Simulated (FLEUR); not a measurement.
# BeCo: cost and accuracy of all numerical settings together, part 3 of 3

Wanted: the cheapest choice of all numerical settings together that holds the magnetic results of BeCo.

FLEUR MaX-R8.1; PBE; all-electron FLAPW, Dirac cores, scalar-relativistic bands.

So far, largest spin moment in the muffin-tin sphere (μB): step 4 (rung 2 (Kmax 3.2 1/bohr, mesh 8×8×8), start ferro +) 0.443; step 6 (rung 3 (Kmax 4 1/bohr, mesh 10×10×10), start ferro +) 0.447.

## Step 8: Rung 4 (Kmax 4.6 1/bohr, mesh 14×14×14), start ferro +

The k list default-1 (kpts.xml, not shown) is a Γ-centred 14×14×14 mesh.

Input file inp.xml:

```
<?xml version="1.0" encoding="UTF-8" standalone="no"?>
<fleurInput fleurInputVersion="0.39">
   <comment>
      BeCo
   </comment>
   <calculationSetup>
      <cutoffs Kmax="4.6" Gmax="13.8" GmaxXC="13.8" numbands="0"/>
      <scfLoop itmax="90" minDistance="0.00002" maxIterBroyd="15" imix="Anderson" alpha="0.05" precondParam="0.0" spinf="2.0" sdNocoIR="T"/>
      <coreElectrons ctail="T" frcor="F" kcrel="0" coretail_lmax="0"/>
      <xcFunctional name="pbe" relativisticCorrections="F"/>
      <magnetism jspins="2"/>
      <soc l_soc="F" theta="0.0" phi="0.0" spav="F"/>
      <expertModes spex="0" secvar="F"/>
      <geometryOptimization l_f="F" forcealpha="1.0" forcemix="BFGS" epsdisp="0.00001" epsforce="0.00001"/>
      <ldaU l_linMix="F" mixParam="0.05" spinf="1.0"/>
   </calculationSetup>
   <cell>
      <bzIntegration valenceElectrons="19.0" mode="hist" fermiSmearingEnergy="0.00183747">
         <kPointListSelection listName="default-1"/>
         <xi:include xmlns:xi="http://www.w3.org/2001/XInclude" href="kpts.xml"> </xi:include>
      </bzIntegration>
      <xi:include xmlns:xi="http://www.w3.org/2001/XInclude" href="sym.xml"> </xi:include>
      <bulkLattice scale="1.0">
         <bravaisMatrix>
            <row-1>    4.9246262807075993     0.0000000000000000     0.0000000000000000</row-1>
            <row-2>    0.0000000000000000     4.9246262807075993     0.0000000000000000</row-2>
            <row-3>    0.0000000000000000     0.0000000000000000     4.9246262807075993</row-3>
         </bravaisMatrix>
      </bulkLattice>
   </cell>
   <atomSpecies>
      <species name="Beryllium (Be)" element="Be" atomicNumber="4">
         <mtSphere radius="1.5" gridPoints="497" logIncrement="0.02"/>
         <atomicCutoffs lmax="10" lnonsphr="8"/>
         <electronConfig flipSpins="F">
            <coreConfig>(1s1/2)</coreConfig>
            <valenceConfig>(2s1/2)</valenceConfig>
         </electronConfig>
         <energyParameters s="2" p="2" d="3" f="4"/>
      </species>
      <species name="Cobalt (Co2.001" element="Co" atomicNumber="27">
         <mtSphere radius="2.4" gridPoints="793" logIncrement="0.015"/>
         <atomicCutoffs lmax="10" lnonsphr="8"/>
         <electronConfig flipSpins="F">
            <coreConfig>(1s1/2) (2s1/2) (2p1/2) (2p3/2)</coreConfig>
            <valenceConfig>(3s1/2) (3p1/2) (3p3/2) (4s1/2) (3d3/2) (3d5/2)</valenceConfig>
            <stateOccupation state="(3d3/2)" spinUp="1.5005" spinDown="1.2995"/>
            <stateOccupation state="(3d5/2)" spinUp="3.0" spinDown="1.2"/>
         </electronConfig>
         <energyParameters s="4" p="4" d="3" f="4"/>
         <lo type="SCLO" l="0" n="3" eDeriv="0"/>
         <lo type="SCLO" l="1" n="3" eDeriv="0"/>
      </species>
   </atomSpecies>
   <atomGroups>
      <atomGroup species="Beryllium (Be)">
         <relPos label="                   1">.0000000000 .0000000000 .0000000000</relPos>
         <force calculate="T" relaxXYZ="TTT"/>
      </atomGroup>
      <atomGroup species="Cobalt (Co2.001">
         <relPos label="                   2">1.000/2.000 1.000/2.000 1.000/2.000</relPos>
         <force calculate="T" relaxXYZ="TTT"/>
      </atomGroup>
   </atomGroups>
   <output dos="F" band="F" slice="F">
      <bandDOS minEnergy="-.5*Htr" maxEnergy="0.5*Htr" sigma="0.015" storeEVData="T"/>
      <plotting iplot="0" polar="F">
         <plot TwoD="T" vec1="  1.0  0.0  0.0" vec2="  0.0  1.0  0.0" vec3="  0.0  0.0  1.0" zero="  0.0  0.0  0.0" file="plot"/>
      </plotting>
      <moessbauerParams electricFieldGradient="F" isomerShift="F" coreHyperfine="F" valenceHyperfine="F"/>
   </output>
</fleurInput>
```

Input file crystal.txt:

```
BeCo
&input film=F cartesian=F /
2.60600000000  0.00000000000  0.00000000000
0.00000000000  2.60600000000  0.00000000000
0.00000000000  0.00000000000  2.60600000000
1.8897261246
1.0 1.0 1.0

2
4 0.00000000000  0.00000000000  0.00000000000
27 0.50000000000  0.50000000000  0.50000000000 : 2.001

&kpt div1=14 div2=14 div3=14 gamma=T /
```

Launch:

```
$ OMP_NUM_THREADS=1 inpgen -f crystal.txt > inpgen.log  # inp.xml is then edited as shown
$ OMP_NUM_THREADS=1 mpirun -n 4 fleur_MPI > fleur.log
```

The log of the run:

```text
[banner, memory and clock lines left out]
Welcome to FLEUR        (www.flapw.de)
      MaX-Release 8.1          (www.max-centre.eu)

 ========== k-point set info ==========
 Selected k-point list: default-1
 k-point list type: mesh
 14 x 14 x 14
 Number of k points: 120

 [... set-up left out ...]
 Iteration:     1   Distance:      23.69095869 me/bohr^3
Nuclear radius smaller than smallest radial mesh point for atom type 1 -- skipping its core isomer shift
 Iteration:     2   Distance:      23.49752877 me/bohr^3
[...]
<sumOfEigenvalues value="     -808.2676497389">
               <coreElectrons value="-794.0727336021"/>
               <valenceElectrons value="-14.1949161367"/>
            </sumOfEigenvalues>
         [... left out ...]
            <freeEnergy value="-1408.2710667382"/>
            <extrapolationTo0K value="-1408.2707893656"/>
         </totalEnergy>
         <densityConvergence units="me/bohr^3">
            <chargeDensity spin="1" distance="0.0000098351"/>
            <chargeDensity spin="2" distance="0.0000055357"/>
            <overallChargeDensity distance="0.0000090949"/>
            <spinDensity distance="0.0000131160"/>
         </densityConvergence>
      </iteration>
```

The job ended after 34 s (4 MPI ranks of Intel Xeon Platinum 8488C (Sapphire Rapids), shared host; peak memory 0.26 GiB; 2.3 min of CPU time).

Numbers from this step:

- free energy: -38321.0079 eV
- program's band gap on this mesh (in a metal only a level spacing): 0.01539 eV
- magnetization: 0.3796 μB
- final state: ferromagnetic
- largest moment: 0.4136 μB

The largest moment moves by -0.03 μB from rung 3, at 2.5 times its CPU time.

## Step 9: Rung 4 (Kmax 4.6 1/bohr, mesh 7×14×14), start antiferro q=(1/2,1/2,1/2) +-

The k list default-1 (kpts.xml, not shown) is a Γ-centred 7×14×14 mesh.

inp.xml: that of step 8 with these lines changed.

```diff
@@ -17,3 +17,3 @@
    <cell>
-      <bzIntegration valenceElectrons="19.0" mode="hist" fermiSmearingEnergy="0.00183747">
+      <bzIntegration valenceElectrons="38.0" mode="hist" fermiSmearingEnergy="0.00183747">
          <kPointListSelection listName="default-1"/>
@@ -24,5 +24,5 @@
          <bravaisMatrix>
-            <row-1>    4.9246262807075993     0.0000000000000000     0.0000000000000000</row-1>
-            <row-2>    0.0000000000000000     4.9246262807075993     0.0000000000000000</row-2>
-            <row-3>    0.0000000000000000     0.0000000000000000     4.9246262807075993</row-3>
+            <row-1>    9.8492525614151987     0.0000000000000000     0.0000000000000000</row-1>
+            <row-2>    4.9246262807075993     4.9246262807075993     0.0000000000000000</row-2>
+            <row-3>    4.9246262807075993     0.0000000000000000     4.9246262807075993</row-3>
          </bravaisMatrix>
@@ -53,2 +53,15 @@
       </species>
+      <species name="Cobalt (Co-2.001" element="Co" atomicNumber="27">
+         <mtSphere radius="2.4" gridPoints="793" logIncrement="0.015"/>
+         <atomicCutoffs lmax="10" lnonsphr="8"/>
+         <electronConfig flipSpins="F">
+            <coreConfig>(1s1/2) (2s1/2) (2p1/2) (2p3/2)</coreConfig>
+            <valenceConfig>(3s1/2) (3p1/2) (3p3/2) (4s1/2) (3d3/2) (3d5/2)</valenceConfig>
+            <stateOccupation state="(3d3/2)" spinUp="1.2995" spinDown="1.5005"/>
+            <stateOccupation state="(3d5/2)" spinUp="1.2" spinDown="3.0"/>
+         </electronConfig>
+         <energyParameters s="4" p="4" d="3" f="4"/>
+         <lo type="SCLO" l="0" n="3" eDeriv="0"/>
+         <lo type="SCLO" l="1" n="3" eDeriv="0"/>
+      </species>
    </atomSpecies>
@@ -56,3 +69,4 @@
       <atomGroup species="Beryllium (Be)">
-         <relPos label="                   1">.0000000000 .0000000000 .0000000000</relPos>
+         <relPos label="                   1">-1.000/4.000 .0000000000 .0000000000</relPos>
+         <relPos label="                   2">1.000/4.000 .0000000000 .0000000000</relPos>
          <force calculate="T" relaxXYZ="TTT"/>
@@ -60,3 +74,7 @@
       <atomGroup species="Cobalt (Co2.001">
-         <relPos label="                   2">1.000/2.000 1.000/2.000 1.000/2.000</relPos>
+         <relPos label="                   3">1.000/2.000 1.000/2.000 1.000/2.000</relPos>
+         <force calculate="T" relaxXYZ="TTT"/>
+      </atomGroup>
+      <atomGroup species="Cobalt (Co-2.001">
+         <relPos label="                   4">.0000000000 1.000/2.000 1.000/2.000</relPos>
          <force calculate="T" relaxXYZ="TTT"/>
```

Input file crystal.txt:

```
BeCo
&input film=F cartesian=F /
5.21200000000  0.00000000000  0.00000000000
2.60600000000  2.60600000000  0.00000000000
2.60600000000  0.00000000000  2.60600000000
1.8897261246
1.0 1.0 1.0

4
4 0.00000000000  0.00000000000  0.00000000000
4 0.50000000000  0.00000000000  0.00000000000
27 0.75000000000  0.50000000000  0.50000000000 : 2.001
27 0.25000000000  0.50000000000  0.50000000000 : -2.001

&kpt div1=7 div2=14 div3=14 gamma=T /
```

The log of the run:

```text
[banner, memory and clock lines left out]
Welcome to FLEUR        (www.flapw.de)
      MaX-Release 8.1          (www.max-centre.eu)

 ========== k-point set info ==========
 Selected k-point list: default-1
 k-point list type: mesh
 7 x 14 x 14
 Number of k points: 144

 [... set-up left out ...]
 Iteration:     1   Distance:      24.21056493 me/bohr^3
Nuclear radius smaller than smallest radial mesh point for atom type 1 -- skipping its core isomer shift
 Iteration:     2   Distance:      23.77897474 me/bohr^3
[...]
<sumOfEigenvalues value="    -1616.5169592769">
               <coreElectrons value="-1588.1409820752"/>
               <valenceElectrons value="-28.3759772017"/>
            </sumOfEigenvalues>
         [... left out ...]
            <freeEnergy value="-2816.5415031001"/>
            <extrapolationTo0K value="-2816.5407164949"/>
         </totalEnergy>
         <densityConvergence units="me/bohr^3">
            <chargeDensity spin="1" distance="0.0000129762"/>
            <chargeDensity spin="2" distance="0.0000128915"/>
            <overallChargeDensity distance="0.0000168519"/>
            <spinDensity distance="0.0000196255"/>
         </densityConvergence>
      </iteration>
```

The job ended after 2.6 min (4 MPI ranks; peak memory 0.36 GiB).

This step gave:

- free energy: -76641.9987 eV
- program's band gap on this mesh (in a metal only a level spacing): 3.94e-8 eV
- final state: non-magnetic

This start lies +8.6 meV a seeded atom from the first, a change of +2.8 meV since rung 3; its moments have collapsed.

## Step 10: Side by side

Ladder, by row:

```csv
rung,Kmax (1/bohr),mesh,"lmax, lnonsphr",state from the first start,state from the second start,second less first (meV a seeded atom),"moment, first (μB)","moment, second (μB)","CPU time (s), all starts"
1,2.6,4x4x4,"6, 4",non-magnetic,non-magnetic,-0.08736,0,0,45.38
2,3.2,8x8x8,"6, 6",ferromagnetic,non-magnetic,11.71,0.4432,0,79.54
3,4,10x10x10,"8, 6",ferromagnetic,non-magnetic,5.735,0.4465,0,203.3
4,4.6,14x14x14,"10, 8",ferromagnetic,non-magnetic,8.577,0.4136,0,753.8
```

## Step 11: Results

```
range of the moment in the table, first start : 0 to 0.447 μB
range of CPU time                             : 45 s to 13 min
range of the energy difference                : -0.0874 to 11.7 meV a seeded atom
```

What this shows: Only the last rung can serve as the reference, and the rung before it is still 2.8 meV away, so convergence is not shown. Differences are of free energies, so a wide smearing enters them. The end states change along the ladder, as the table shows.

[Logs and program files are shortened in this print: banners, set-up blocks, solver, clock and traceback lines can be left out without a mark of their own.]

[Logs are printed without paths, hosts, clocks, repeated set-up lines and the standing remarks that a program may print on its own settings, such as how far it seeks lower states.]

[Hosts, paths, dates, database ids (printed as entryN), source tags and the programs' standing remarks are cut or masked in the printed files.]

[Where a cell is said to come from a database of computed structures, the database is the Materials Project.]
